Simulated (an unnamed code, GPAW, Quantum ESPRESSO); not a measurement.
# Simulated XPS, UPS and emission spectra of CsBr, part 5 of 6

Wanted: projected DOS of CsBr, weighted into photoemission and X-ray emission spectra, at several levels of theory.

unnamed code, Quantum ESPRESSO 7.5 and GPAW 26.7.0; DFT, PBE, plane-wave PAW, default files, scalar-relativistic (the session's first sound run).

So far. Step 2 (The base run): At this level the gap is 4.53 eV on the path. Step 4 (The same cell in Quantum ESPRESSO): At this level the gap is 4.53 eV on the k-mesh of the self-consistent run, which can miss the band edges.

The database entry behind the starting cell differs from later determinations by our own check (0.1 to 0.3 % short, probably kX units), so it need not match the best structure at ambient conditions.

### Step 7. Quantum ESPRESSO: bands

Level of this step: DFT, PBE, plane waves, ultrasoft GBRV pseudopotentials, scalar-relativistic (Quantum ESPRESSO).

The bands are solved at chosen points on the fixed potential.

bands.in

```
&control
  calculation = 'bands'
  prefix = 'pes'
  outdir = './tmp'
  pseudo_dir = './pp'
  verbosity = 'high'
/
&system
  ibrav = 0
  nat = 2
  ntyp = 2
  ecutwfc = 40.0
  ecutrho = 200.0
  occupations = 'smearing'
  nbnd = 16
  smearing = 'fd'
  degauss = 0.00147
/
&electrons
  conv_thr = 2e-09
  mixing_beta = 0.5
  electron_maxstep = 120
  diago_full_acc = .true.
/
ATOMIC_SPECIES
Cs 132.9055 cs_pbe_v1.uspp.F.UPF
Br 79.9040 br_pbe_v1.4.uspp.F.UPF
CELL_PARAMETERS angstrom
 4.286000000 0.000000000 0.000000000
 0.000000000 4.286000000 0.000000000
 0.000000000 0.000000000 4.286000000
ATOMIC_POSITIONS crystal
Cs 0.000000000 0.000000000 0.000000000
Br 0.500000000 0.500000000 0.500000000
K_POINTS crystal
92
 0.00000000 0.00000000 0.00000000 1
 0.00000000 0.03333333 0.00000000 1
 0.00000000 0.06666667 0.00000000 1
 0.00000000 0.10000000 0.00000000 1
 0.00000000 0.13333333 0.00000000 1
 0.00000000 0.16666667 0.00000000 1
 ! [... 84 more points ...]
 0.50000000 0.50000000 0.03333333 1
 0.50000000 0.50000000 0.00000000 1
```

The run is started by

```sh
$ OMP_NUM_THREADS=1 mpirun -n 4 pw.x -nk 4 -in bands.in > bands.out
```

What it wrote:

```text
[banner, memory and clock lines left out]
Program PWSCF v.7.5 starts

          URL

     Atomic positions and unit cell read from directory:
     ./tmp/pes.save/

     Message from routine setup:
     using ibrav=0 with symmetry is DISCOURAGED, use correct ibrav instead

     G-vector sticks info

     bravais-lattice index     =            0
     lattice parameter (alat)  =       8.0994  a.u.
     unit-cell volume          =     531.3163 (a.u.)^3
     number of atoms/cell      =            2
     number of atomic types    =            2
     number of electrons       =        16.00
     number of Kohn-Sham states=           16
     kinetic-energy cutoff     =      40.0000  Ry
     charge density cutoff     =     200.0000  Ry
     Exchange-correlation=  SLA  PW   PBX  PBC
                           (   1   4   3   4   0   0   0)

     celldm(1)=   8.099366  celldm(2)=   0.000000  celldm(3)=   0.000000
     celldm(4)=   0.000000  celldm(5)=   0.000000  celldm(6)=   0.000000

     crystal axes: (cart. coord. in units of alat)
               a(1) = (   1.000000   0.000000   0.000000 )
               a(2) = (   0.000000   1.000000   0.000000 )
               a(3) = (   0.000000   0.000000   1.000000 )

     reciprocal axes: (cart. coord. in units 2 pi/alat)
               b(1) = (  1.000000  0.000000  0.000000 )
               b(2) = (  0.000000  1.000000  0.000000 )
               b(3) = (  0.000000  0.000000  1.000000 )

     PseudoPot. # 1 for Cs read from file:
     ./pp/cs_pbe_v1.uspp.F.UPF
     Pseudo is Ultrasoft + core correction, Zval =  9.0
     Generated by new atomic code, or converted to UPF format
     Using radial grid of  905 points,  6 beta functions with:
                l(1) =   0
                l(2) =   0
                l(3) =   1
                l(4) =   1
                l(5) =   2
                l(6) =   2
     Q(r) pseudized with  6 coefficients,  rinner =    1.500   1.500   1.500
                                                       1.500   1.500

     PseudoPot. # 2 for Br read from file:
     ./pp/br_pbe_v1.4.uspp.F.UPF
     Pseudo is Ultrasoft + core correction, Zval =  7.0
     Generated by new atomic code, or converted to UPF format
     Using radial grid of  879 points,  6 beta functions with:
                l(1) =   0
                l(2) =   0
                l(3) =   1
                l(4) =   1
                l(5) =   2
                l(6) =   2
     Q(r) pseudized with  8 coefficients,  rinner =    1.100   1.100   1.100
                                                       1.100   1.100

     atomic species   valence    mass     pseudopotential
     Cs                9.00   132.90550     Cs( 1.00)
     Br                7.00    79.90400     Br( 1.00)

     48 Sym. Ops., with inversion, found

                                    s                        frac. trans.

      isym =  1     identity

 cryst.   s( 1) = (     1          0          0      )
                  (     0          1          0      )
                  (     0          0          1      )

 cart.    s( 1) = (  1.0000000  0.0000000  0.0000000 )
                  (  0.0000000  1.0000000  0.0000000 )
                  (  0.0000000  0.0000000  1.0000000 )

      isym =  2     180 deg rotation - cart. axis [0,0,1]

 cryst.   s( 2) = (    -1          0          0      )
                  (     0         -1          0      )
                  (     0          0          1      )

 cart.    s( 2) = ( -1.0000000  0.0000000  0.0000000 )
                  (  0.0000000 -1.0000000  0.0000000 )
                  (  0.0000000  0.0000000  1.0000000 )

      isym =  3     180 deg rotation - cart. axis [0,1,0]

 cryst.   s( 3) = (    -1          0          0      )
                  (     0          1          0      )
                  (     0          0         -1      )

 cart.    s( 3) = ( -1.0000000  0.0000000  0.0000000 )
                  (  0.0000000  1.0000000  0.0000000 )
                  (  0.0000000  0.0000000 -1.0000000 )

      isym =  4     180 deg rotation - cart. axis [1,0,0]

 cryst.   s( 4) = (     1          0          0      )
                  (     0         -1          0      )
                  (     0          0         -1      )

 cart.    s( 4) = (  1.0000000  0.0000000  0.0000000 )
                  (  0.0000000 -1.0000000  0.0000000 )
                  (  0.0000000  0.0000000 -1.0000000 )

      isym =  5     180 deg rotation - cart. axis [1,1,0]

 cryst.   s( 5) = (     0          1          0      )
[...]
cart.    s( 5) = (  0.0000000  1.0000000  0.0000000 )
[...]
isym =  6     180 deg rotation - cart. axis [1,-1,0]

 cryst.   s( 6) = (     0         -1          0      )
[...]
cart.    s( 6) = (  0.0000000 -1.0000000  0.0000000 )
[...]
isym =  7      90 deg rotation - cart. axis [0,0,-1]

 cryst.   s( 7) = (     0         -1          0      )
[...]
cart.    s( 7) = (  0.0000000  1.0000000  0.0000000 )
[...]
isym =  8      90 deg rotation - cart. axis [0,0,1]

 cryst.   s( 8) = (     0          1          0      )
[...]
cart.    s( 8) = (  0.0000000 -1.0000000  0.0000000 )
[...]
isym =  9     180 deg rotation - cart. axis [1,0,1]

 cryst.   s( 9) = (     0          0          1      )
[...]
cart.    s( 9) = (  0.0000000  0.0000000  1.0000000 )
[...]
isym = 10     180 deg rotation - cart. axis [-1,0,1]

 cryst.   s(10) = (     0          0         -1      )
[...]
cart.    s(10) = (  0.0000000  0.0000000 -1.0000000 )
[...]
isym = 11      90 deg rotation - cart. axis [0,1,0]

 cryst.   s(11) = (     0          0         -1      )
[...]
cart.    s(11) = (  0.0000000  0.0000000  1.0000000 )
[...]
isym = 12      90 deg rotation - cart. axis [0,-1,0]

 cryst.   s(12) = (     0          0          1      )
[...]
cart.    s(12) = (  0.0000000  0.0000000 -1.0000000 )
[...]
isym = 13     180 deg rotation - cart. axis [0,1,1]

 cryst.   s(13) = (    -1          0          0      )
[...]
cart.    s(13) = ( -1.0000000  0.0000000  0.0000000 )
[...]
isym = 14     180 deg rotation - cart. axis [0,1,-1]

 cryst.   s(14) = (    -1          0          0      )
[...]
cart.    s(14) = ( -1.0000000  0.0000000  0.0000000 )
[...]
isym = 15      90 deg rotation - cart. axis [-1,0,0]

 cryst.   s(15) = (     1          0          0      )
[...]
cart. coord. in units 2pi/alat
        k(    1) = (   0.0000000   0.0000000   0.0000000), wk =   0.0217391
        k(    2) = (   0.0000000   0.0333333   0.0000000), wk =   0.0217391
        k(    3) = (   0.0000000   0.0666667   0.0000000), wk =   0.0217391
        k(    4) = (   0.0000000   0.1000000   0.0000000), wk =   0.0217391
        k(    5) = (   0.0000000   0.1333333   0.0000000), wk =   0.0217391
        k(    6) = (   0.0000000   0.1666667   0.0000000), wk =   0.0217391
        k(    7) = (   0.0000000   0.2000000   0.0000000), wk =   0.0217391
        k(    8) = (   0.0000000   0.2333333   0.0000000), wk =   0.0217391
        k(    9) = (   0.0000000   0.2666667   0.0000000), wk =   0.0217391
        k(   10) = (   0.0000000   0.3000000   0.0000000), wk =   0.0217391
        k(   11) = (   0.0000000   0.3333333   0.0000000), wk =   0.0217391
        k(   12) = (   0.0000000   0.3666667   0.0000000), wk =   0.0217391
        k(   13) = (   0.0000000   0.4000000   0.0000000), wk =   0.0217391
        k(   14) = (   0.0000000   0.4333333   0.0000000), wk =   0.0217391
        k(   15) = (   0.0000000   0.4666667   0.0000000), wk =   0.0217391
        k(   16) = (   0.0000000   0.5000000   0.0000000), wk =   0.0217391
[...]
cryst. coord.
[...]
k(   85) = (   0.5000000   0.5000000   0.2333333), wk =   0.0217391
        k(   86) = (   0.5000000   0.5000000   0.2000000), wk =   0.0217391
        k(   87) = (   0.5000000   0.5000000   0.1666667), wk =   0.0217391
        k(   88) = (   0.5000000   0.5000000   0.1333333), wk =   0.0217391
        k(   89) = (   0.5000000   0.5000000   0.1000000), wk =   0.0217391
        k(   90) = (   0.5000000   0.5000000   0.0666667), wk =   0.0217391
        k(   91) = (   0.5000000   0.5000000   0.0333333), wk =   0.0217391
        k(   92) = (   0.5000000   0.5000000   0.0000000), wk =   0.0217391

     Dense  grid:    25413 G-vectors     FFT dimensions: (  40,  40,  40)

     Smooth grid:    18037 G-vectors     FFT dimensions: (  36,  36,  36)

     The potential is recalculated from file :
     ./tmp/pes.save/charge-density

     Starting wfcs are   17 randomized atomic wfcs

     Band Structure Calculation
     Davidson diagonalization with overlap

     Computing kpt #:     1  of    23 on this pool

     Computing kpt #:     2  of    23 on this pool

     Computing kpt #:     3  of    23 on this pool

     Computing kpt #:     4  of    23 on this pool

     Computing kpt #:     5  of    23 on this pool

     Computing kpt #:     6  of    23 on this pool

     Computing kpt #:     7  of    23 on this pool

     Computing kpt #:     8  of    23 on this pool

     Computing kpt #:     9  of    23 on this pool

     Computing kpt #:    10  of    23 on this pool

     Computing kpt #:    11  of    23 on this pool

     Computing kpt #:    12  of    23 on this pool

     Computing kpt #:    13  of    23 on this pool

     Computing kpt #:    14  of    23 on this pool

     Computing kpt #:    15  of    23 on this pool

     Computing kpt #:    16  of    23 on this pool

     Computing kpt #:    17  of    23 on this pool

     Computing kpt #:    18  of    23 on this pool

     Computing kpt #:    19  of    23 on this pool

     Computing kpt #:    20  of    23 on this pool

     Computing kpt #:    21  of    23 on this pool

     Computing kpt #:    22  of    23 on this pool

     Computing kpt #:    23  of    23 on this pool

     ethr =  1.25E-11,  avg # of iterations = 64.3

     End of band structure calculation

          k = 0.0000 0.0000 0.0000 (  2301 PWs)   bands (ev):

   -16.6523  -9.2552  -3.2456  -3.2456  -3.2456   3.1101   3.1101   3.1101
     7.6396   8.0410   8.0410  12.2575  12.2575  12.2575  15.2342  15.2342

          k = 0.0000 0.0333 0.0000 (  2289 PWs)   bands (ev):

   -16.6517  -9.2553  -3.2503  -3.2444  -3.2444   3.0903   3.1080   3.1080
     7.6690   8.0481   8.0666  12.2486  12.2486  12.2633  15.0942  15.2498

          k = 0.0000 0.0667 0.0000 (  2273 PWs)   bands (ev):

   -16.6500  -9.2558  -3.2643  -3.2411  -3.2411   3.0329   3.1016   3.1016
     7.7554   8.0695   8.1426  12.2234  12.2234  12.2806  14.7833  15.2960

          k = 0.0000 0.1000 0.0000 (  2281 PWs)   bands (ev):

   -16.6472  -9.2565  -3.2866  -3.2357  -3.2357   2.9437   3.0912   3.0912
     7.8933   8.1050   8.2668  12.1858  12.1858  12.3091  14.4176  15.3709

          k = 0.0000 0.1333 0.0000 (  2273 PWs)   bands (ev):

   -16.6435  -9.2575  -3.3159  -3.2284  -3.2284   2.8304   3.0772   3.0772
     8.0754   8.1542   8.4350  12.1412  12.1412  12.3484  14.0399  15.4693

          k = 0.0000 0.1667 0.0000 (  2272 PWs)   bands (ev):

   -16.6390  -9.2588  -3.3507  -3.2195  -3.2195   2.7014   3.0602   3.0602
     8.2167   8.2938   8.6421  12.0952  12.0952  12.3978  13.6662  15.5769

          k = 0.0000 0.2000 0.0000 (  2284 PWs)   bands (ev):

   -16.6338  -9.2604  -3.3890  -3.2094  -3.2094   2.5645   3.0409   3.0409
     8.2916   8.5403   8.8819  12.0528  12.0528  12.4565  13.3033  15.5814

          k = 0.0000 0.2333 0.0000 (  2268 PWs)   bands (ev):

   -16.6284  -9.2621  -3.4290  -3.1986  -3.1986   2.4267   3.0200   3.0200
     8.3780   8.8065   9.1479  12.0179  12.0179  12.5231  12.9558  15.2771

          k = 0.0000 0.2667 0.0000 (  2268 PWs)   bands (ev):

[...]
k = 0.0000 0.3000 0.0000 (  2268 PWs)   bands (ev):

[...]
k = 0.0000 0.3333 0.0000 (  2276 PWs)   bands (ev):

[...]
k = 0.0000 0.3667 0.0000 (  2264 PWs)   bands (ev):

[...]
k = 0.0000 0.4000 0.0000 (  2272 PWs)   bands (ev):

[...]
k = 0.0000 0.4333 0.0000 (  2272 PWs)   bands (ev):

[...]
k = 0.0000 0.4667 0.0000 (  2260 PWs)   bands (ev):

[...]
k = 0.0000 0.5000 0.0000 (  2272 PWs)   bands (ev):

[...]
k = 0.5000 0.5000 0.4333 (  2296 PWs)   bands (ev):

[...]
k = 0.5000 0.5000 0.4000 (  2296 PWs)   bands (ev):

[...]
k = 0.5000 0.5000 0.3667 (  2280 PWs)   bands (ev):

[...]
k = 0.5000 0.5000 0.3333 (  2292 PWs)   bands (ev):

[...]
10.6883  10.7833  10.9652  10.9652  12.9568  12.9568  14.4654  14.8492

          k = 0.5000 0.5000 0.3000 (  2292 PWs)   bands (ev):

   -16.5241  -9.1030  -3.7166  -3.7166  -3.4619   2.1415   2.1415   2.2793
    10.3865  10.4164  10.8520  10.8520  13.1448  13.1448  14.4453  14.8409

          k = 0.5000 0.5000 0.2667 (  2292 PWs)   bands (ev):

   -16.5285  -9.1109  -3.7358  -3.7358  -3.4042   2.2024   2.2024   2.3899
    10.0080  10.1324  10.7487  10.7487  13.3294  13.3294  14.4241  14.8142

          k = 0.5000 0.5000 0.2333 (  2292 PWs)   bands (ev):

   -16.5331  -9.1190  -3.7552  -3.7552  -3.3441   2.2650   2.2650   2.5085
     9.6565   9.8472  10.6566  10.6566  13.5055  13.5055  14.4029  14.7779

          k = 0.5000 0.5000 0.2000 (  2292 PWs)   bands (ev):

   -16.5375  -9.1268  -3.7739  -3.7739  -3.2842   2.3266   2.3266   2.6308
[... further rows ...]
```

This step gave:

| Item | Value |
| --- | --- |
| gap on the path | 4.529 eV |
| least direct gap on the path | 4.529 eV |
| valence top on path | -1.00e-4 eV |

Electronic bands along the path, in eV, zero at the valence-band maximum; v1 is the highest filled band, c1 the lowest empty one:

```csv
point,v4,v3,v2,v1,c1,c2,c3
Γ,-6.36,0.00,0.00,0.00,4.53,4.93,4.93
0.47 of the way,-6.31,-0.68,-0.09,-0.09,5.27,5.70,6.04
X,-6.25,-1.32,-0.21,-0.21,5.95,7.32,7.78
0.53 of the way,-6.21,-0.90,-0.43,-0.10,5.81,6.21,7.86
M,-6.18,-0.57,-0.57,-0.01,5.28,5.52,7.25
0.53 of the way,-6.27,-0.75,-0.31,-0.10,5.75,6.07,6.74
Γ,-6.36,0.00,0.00,0.00,4.53,4.93,4.93
0.53 of the way,-6.57,-0.60,-0.60,-0.53,6.96,7.22,7.22
R,-6.76,-1.17,-1.17,-1.17,8.34,8.34,8.34
0.53 of the way,-6.49,-0.89,-0.68,-0.27,6.55,6.78,6.99
X,-6.25,-1.32,-0.21,-0.21,5.95,7.32,7.78
jump to R,-6.76,-1.17,-1.17,-1.17,8.34,8.34,8.34
0.53 of the way,-6.45,-0.84,-0.84,-0.60,6.55,6.74,7.55
M,-6.18,-0.57,-0.57,-0.01,5.28,5.52,7.25
```

The electronic bands as a text plot (rows in eV):

```
    8.0 |       +   +                      ++++++++      ++++
    7.4 |     ++++++ ++++++++            ++ ++   +++   +++  +++++
    6.7 |    ++    +         +          ++++      +++++      +
    6.1 |   ++ +++++++    +++++       ++              ++++    +
    5.5 |  ++++      ++++++++++++   ++                         ++
    4.8 |+++                    ++++
    4.2 |
    3.6 |
    2.9 |
    2.3 |
    1.7 |
    1.0 |
    0.4 |
   -0.3 |*********************************         *******    ***
   -0.9 |   ***   ************           ***************  *******
   -1.5 |      ***                                      **
   -2.2 |
   -2.8 |
   -3.4 |
   -4.1 |
   -4.7 |
   -5.4 |
   -6.0 |    ******************                        ***     **
   -6.6 |********************************************************
         Γ      X      M          Γ            R        X|R     M
```

On this path the gap is direct, 4.53 eV, with the valence top at Γ and the conduction bottom at Γ.

(Continued in part 6 of 6.)

[Logs are printed without paths, hosts, clocks, repeated set-up lines and the standing remarks that a program may print on its own settings, such as how far it seeks lower states.]

[Hosts, paths, dates, database ids (printed as entryN), source tags and the programs' standing remarks are cut or masked in the printed files.]

[Maps of the electrostatic potential energy from the unnamed code leave out the sawtooth potential of an applied field or a dipole correction, so their vacuum need not be flat; work functions include it.]

[Peak lists hold at most the 14 tallest peaks of each spectrum; further lines can be left out.]
